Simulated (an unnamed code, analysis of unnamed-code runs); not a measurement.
# CrPO4 (Cmcm): a line between two Cr sites for an added electron, part 2 of 2

Question: does an added electron stay on the Cr atom where it is started in CrPO4 (Cmcm), and if so, how high is the barrier for a hop to another Cr site nearby? Model: a cell of 96 host atoms.

unnamed code; plane-wave PAW DFT, PBEsol+U; relaxation of all atoms of a supercell at fixed charge in a uniform background; PAW set soft_1.

So far. Step 3 (The electron on the first site): The largest changes of the moments are -0.58 μB on Cr14, -0.09 μB on Cr13 and -0.04 μB on Cr6. The largest part sits on the chosen site. Step 4 (The electron on the second site): The largest changes of the moments are -0.58 μB on Cr13, -0.09 μB on Cr14 and -0.04 μB on Cr6. The largest part sits on the chosen site.

## 5. Points on the line between the two structures

All atoms move on the straight line between the two relaxed structures, 1.77 amu^1/2 Å long in mass-weighted terms. Each point starts from the state of the point before, once from either end, so that both localised states can be followed; the midpoint is also started with the carrier shared.

Input file A.x0500/input.yaml:

```yaml
crystal:
  lattice:
    - [-5.17847984, 7.79716018, 6.16009111]
    - [5.17847984, -7.79716015, 6.16009108]
    - [5.17847984, 7.79716015, -6.16009108]
  atoms:
    - { symbol: Cr, position: [0.000507, 0.000488, 0.000542], spin: 3.0 }
    - { symbol: Cr, position: [0.000508, 0.500488, 0.500542], spin: 3.0 }
[... 18 atom lines left out ...]
    - { symbol: P, position: [0.556866, 0.381106, 0.176283] }
[... 5 atom lines left out ...]
    - { symbol: P, position: [0.444149, 0.119871, 0.324801] }
[... 7 atom lines left out ...]
    - { symbol: O, position: [0.382369, -0.002514, 0.143005] }
[... 23 atom lines left out ...]
    - { symbol: O, position: [0.382368, 0.239885, 0.385405] }
[... 9 atom lines left out ...]
    - { symbol: O, position: [0.600158, 0.224883, 0.375797] }
[... 13 atom lines left out ...]
    - { symbol: O, position: [0.400858, 0.276093, 0.125286] }
[... 12 atom lines left out ...]
    - { symbol: O, position: [0.899244, 0.522246, 0.377521] }
total_charge: -1
basis:
  ecutwfc: 420
  xc_grid: 2
hamiltonian:
  xc: pbesol
  hubbard:
    sites: [{ species: Cr, l: d, u_eff: 4.5 }]
    projectors: ortho-atomic
  pseudopotentials: { kind: paw, paw: { folder: soft_1 }, xc_functional: pbe }
kpoints:
  mp_grid: { grid: [1, 1, 1] }
magnetization:
  spin_polarized: true
  initial_magnetization: -1
  spin_locking: { lock_magnetization: hard }
scf:
  occupations: { method: fermi_dirac, width: 0.01 }
  max_iter: 120
  lower_state_search: "off"
output:
  forces: true
  eigenvalues: true
  eigenstates: { localisation: true }
  write_density: true
  write_potential: true
  volumetric_format: npy
checkpoint:
  read: "../A.x0375.run"
  write: "../A.x0500.run"
  compress: false
  write_wavefunctions: true
  write_every: 100000
```

The run is started by

```
dft run input.yaml --threads 4 --pin off --max-ram 17899MiB --backend cpu --events-out ev --progress --plain --runs-dir out
```

Elapsed: 56 s, on 4 threads of Arm Neoverse V1, shared host; peak memory 2.6 GiB.

From eigenstates.tsv, first k-point; energies on the run's zero. The participation number counts the atoms that a state is spread over, of 96; bands count from 0.

```csv
spin,band,energy (eV),occupation,participation,largest share on,share
down,339,7.002,1.00,15.2,Cr13,0.16
down,340,7.030,1.00,9.4,Cr13,0.17
down,341,7.228,1.00,30.7,O69,0.07
down,342,7.233,1.00,22.6,O71,0.08
down,343,7.431,1.00,18.3,Cr13,0.09
down,344,8.969,1.00,4.2,Cr13,0.34
down,345,9.389,0.00,7.7,Cr11,0.18
down,346,9.503,0.00,4.1,Cr9,0.35
down,347,9.514,0.00,4.4,Cr13,0.33
down,348,9.570,0.00,7.4,Cr11,0.18
down,349,9.855,0.00,10.2,Cr11,0.15
up,338,6.888,1.00,29.1,O79,0.06
up,339,6.897,1.00,15.8,O77,0.11
up,340,6.980,1.00,25.7,O69,0.06
up,341,7.221,1.00,25.1,O73,0.07
up,342,7.233,1.00,38.9,O75,0.05
up,343,7.393,1.00,22.4,O77,0.08
up,344,9.474,0.00,7.6,Cr5,0.18
up,345,9.575,0.00,7.9,Cr3,0.18
up,346,9.647,0.00,7.4,Cr1,0.19
up,347,9.753,0.00,7.7,Cr3,0.18
up,348,9.947,0.00,15.8,Cr3,0.11
```

Under PBEsol+U (4.5 eV) at the zone centre alone, the highest filled state is spin down, spread over 4 of 96 atoms, and the lowest empty one, 0.42 eV above it, is spin down, spread over 8 of 96 atoms.

Spin density in the ac plane at fractional y = 0.250, through the centre, with atoms of Cr and O within 0.45 Å of it.

Values in e/Å³, 13 rows by 16 columns, each cell a mean:
```
 0.0  0.0  0.0 -0.5 -0.9 -0.1  0.0  0.0  0.0  0.0  0.0  0.6  1.0  0.0  0.0  0.0
 0.0  0.0  0.0  0.0  0.0  0.0  0.0  0.0  0.0  0.0  0.0  0.0  0.0  0.0  0.0  0.0
 0.0  0.0  0.0  0.0  0.0  0.0  0.0  0.0  0.0  0.0  0.0  0.0  0.0  0.0  0.0  0.0
 0.0  0.0  0.0  0.0  0.0  0.0  0.0  0.0  0.0  0.0  0.0  0.0  0.0  0.0  0.0  0.0
 0.0  0.0  0.0  0.0  0.0  0.0  0.0  0.0  0.0  0.0  0.0  0.0  0.0  0.0  0.0  0.0
 0.0  0.0  0.0  0.3  0.4  0.0  0.0  0.0  0.0  0.0  0.0 -0.2 -0.5  0.0  0.0  0.0
 0.0  0.0  0.1  1.4  2.1  0.2  0.0  0.0  0.0  0.0 -0.1 -1.4 -2.0 -0.2  0.0  0.0
 0.0  0.0  0.0  0.1  0.2  0.0  0.0  0.0  0.0  0.0  0.0 -0.2 -0.2  0.0  0.0  0.0
 0.0  0.0  0.0  0.0  0.0  0.0  0.0  0.0  0.0  0.0  0.0  0.0  0.0  0.0  0.0  0.0
 0.0  0.0  0.0  0.0  0.0  0.0  0.0  0.0  0.0  0.0  0.0  0.0  0.0  0.0  0.0  0.0
 0.0  0.0  0.0  0.0  0.0  0.0  0.0  0.0  0.0  0.0  0.0  0.0  0.0  0.0  0.0  0.0
 0.0  0.0  0.0  0.0 -0.1  0.0  0.0  0.0  0.0  0.0  0.0  0.0  0.1  0.0  0.0  0.0
 0.0  0.0 -0.1 -1.0 -1.8 -0.1  0.0  0.0  0.0  0.0  0.0  1.0  1.7  0.2  0.0  0.0
```
Columns run along a (11.2 Å), rows up along c (11.2 Å). Atoms in or near the plane, at fractional coordinates: Cr at (0.25, 0.50), Cr at (0.75, 0.00), Cr at (0.25, 0.00), Cr at (0.75, 0.50), O at (0.14, 0.14), O at (0.64, 0.64), O at (0.36, 0.86), O at (0.86, 0.36), O at (0.11, 0.61), O at (0.62, 0.12), O at (0.38, 0.39), O at (0.89, 0.89), O at (0.11, 0.88), O at (0.60, 0.38) and more.

Electrostatic potential energy in the ac plane at fractional y = 0.250, through the centre, with atoms of Cr and O within 0.45 Å of it. With pseudopotentials it is smooth inside the atoms' cores, unlike the true potential.

Ten even steps from '_' (-32 eV) to '@' (14 eV), each cell a mean:
```
%%%%@@%%%%**::......==%%@@@@@@@@@@@@@@@@%%##::......==##%%%%@@%%
####**::::++**====++##**##@@@@@@@@@@@@%%******==--++##++::::++##
####--____--%%%%%%%%--__..++@@@@@@@@@@--__..++%%%%%%##::____--##
%%%%**--==##@@@@@@%%::____==@@@@@@@@%%::__..++@@@@@@@@++::--**%%
@@@@@@@@@@@@@@@@@@%%**====##@@@@@@@@@@##++**%%@@@@@@@@@@@@@@@@@@
@@@@@@@@@@@@@@@@@@%%######%%@@@@@@@@%%%%####%%%%@@@@@@@@@@@@@@@@
@@@@@@@@@@@@@@@@@@%%######%%@@@@@@@@%%%%####%%@@@@@@@@@@@@@@@@@@
%%%%%%####@@@@@@@@@@++::--##@@@@@@@@%%==..::**@@@@@@@@@@##%%@@%%
####::__..++@@@@@@%%::____==@@@@@@@@##..____==@@@@@@%%--__::**##
##**..____++%%######==::--%%@@@@@@@@@@++::--########**..__..++##
%%%%**++++##==::..::**%%@@@@@@@@@@@@@@@@%%##==::::--****++**%%%%
@@@@@@@@%%**....::..--##@@@@@@@@@@@@@@@@%%**....::..--%%@@@@@@@@
@@@@@@@@%%**::......==##%%%%@@@@%%@@@@%%%%**::......==%%@@@@@@@@
@@@@@@%%******====++##--..::**%%%%%%++::::****==--++##**##@@@@@@
@@@@%%--__..++%%%%%%##..____==######::____==%%%%%%##--__..++@@@@
@@@@%%::__..**@@@@@@%%++--==##%%%%%%**--==%%@@@@@@%%::____==@@@@
@@@@@@##++**%%@@@@@@@@@@@@@@@@@@@@@@@@@@@@@@@@@@@@%%**--==##@@@@
@@@@%%%%####%%%%@@@@@@@@@@@@@@@@@@@@@@@@@@@@@@@@@@%%######%%@@@@
@@@@%%%%####%%@@@@@@@@@@@@@@@@@@@@@@@@@@@@@@@@@@@@%%######%%@@@@
@@@@%%==..::**@@@@@@@@@@%%%%@@@@%%%%%%####@@@@@@@@%%**::--##@@@@
@@@@##..____==%%@@@@%%==....**%%%%##==....++@@@@@@%%::____==@@@@
@@@@@@++::--**##**####::____++######::____--%%######++::--##@@@@
@@@@@@@@%%##==::..::++**++**%%%%%%%%##++++**++::..::++%%@@@@@@@@
@@@@@@@@%%**::..::..--##@@@@@@@@@@@@@@@@%%**::..::..--##@@@@@@@@
```
Columns run along a (11.2 Å; values clipped at the 3rd and 97th percentile), rows up along c (11.2 Å). Atoms in or near the plane, at fractional coordinates: Cr at (0.25, 0.50), Cr at (0.75, 0.00), Cr at (0.25, 0.00), Cr at (0.75, 0.50), O at (0.14, 0.14), O at (0.64, 0.64), O at (0.36, 0.86), O at (0.86, 0.36), O at (0.11, 0.61), O at (0.62, 0.12), O at (0.38, 0.39), O at (0.89, 0.89), O at (0.11, 0.88), O at (0.60, 0.38) and more.

Valence density in the ac plane at fractional y = 0.250, through the centre, with atoms of Cr and O within 0.45 Å of it. It is the smooth field of the valence electrons, not physical close to the nuclei.

Ten steps, logarithmic in the rise over the least value, from '0' (0 e/Å³) to '9' (18 e/Å³), each cell a mean:
```
11223358873110000000125897323221
22466434433432100013443443356642
23577531135775200025764211368753
12455310136775200136774200246542
01122100024553100023443100012210
00000000012221000012221000000000
00010000012332000012332100000000
11343200024653100025664100123321
23677421136775200136875211367642
24677422235653100025653222467642
12454336753221000001223665345421
00111269984110000000126998421100
00001258973232111122235897311000
00134434433566422346643443343210
01357642114687422367752113577520
01367642012565321245531013677520
00234421000121100012110002454310
00122210000000000000000001222100
00123321000000000000000001233200
00256642001233211123321002465410
01368752112576422357752113677520
00246532223677422367752223465310
00012236753444311245533665322100
00001269985211100011225998411000
```
Columns run along a (11.2 Å), rows up along c (11.2 Å). Atoms in or near the plane, at fractional coordinates: Cr at (0.25, 0.50), Cr at (0.75, 0.00), Cr at (0.25, 0.00), Cr at (0.75, 0.50), O at (0.14, 0.14), O at (0.64, 0.64), O at (0.36, 0.86), O at (0.86, 0.36), O at (0.11, 0.61), O at (0.62, 0.12), O at (0.38, 0.39), O at (0.89, 0.89), O at (0.11, 0.88), O at (0.60, 0.38) and more.

Free energies from the first end:

```csv
started from,fraction,energy (eV),moment change on Cr14 (μB),on Cr13 (μB)
first site,0,0.000,-0.58,-0.09
first site,0.125,0.005,-0.54,-0.14
first site,0.25,0.016,-0.48,-0.21
first site,0.375,0.024,-0.42,-0.29
first site,0.5,0.027,-0.36,-0.36
first site,0.625,0.024,-0.29,-0.42
second site,0.875,0.005,-0.14,-0.54
second site,0.75,0.016,-0.21,-0.48
second site,0.625,0.024,-0.29,-0.42
second site,0.5,0.027,-0.36,-0.36
second site,0.375,0.024,-0.42,-0.29
shared,0.5,0.027,-0.36,-0.36
second site,1,0.000,-0.09,-0.58
```

## 6. Results

| Quantity | Value |
| --- | --- |
| distance of the two sites without the carrier | 5.18 Å |

What this shows: The highest point of the line lies 0.03 eV above the first end, but there the electron is shared along a chain of sites and their images, so this is no barrier of a single pair, which may be higher, and the image-charge term need not cancel. The second site lies about half a repeat away: the first meets it and its image at 5.18 and 5.18 Å, so the cell models a chain, and nothing is concluded on the coupling of a single pair. A shorter hop, 3.08 Å to Cr3 (opposite spin), was not computed. No run compares the localised electron with one spread in the band, so its binding is unknown. The magnetic order was assumed and need not be the ground state. The total moment is locked, so a carrier of the other spin direction was not tried. The program's search for lower electronic states was switched off in all runs, so that each state is followed; none is shown to be the lowest at its structure. No image-charge correction is applied; it nearly cancels along the line while the charge stays localised. What this leaves open: sampling at the zone centre alone can move energies of charged and open-shell states by tenths of an eV or more in cells of this size; gap and trapping depend on the U chosen (Cr d 4.5 eV).

[Logs are printed without paths, hosts, clocks, repeated set-up lines and the standing remarks that a program may print on its own settings, such as how far it seeks lower states.]

[Hosts, paths, dates, database ids (printed as entryN), source tags and the programs' standing remarks are cut or masked in the printed files.]
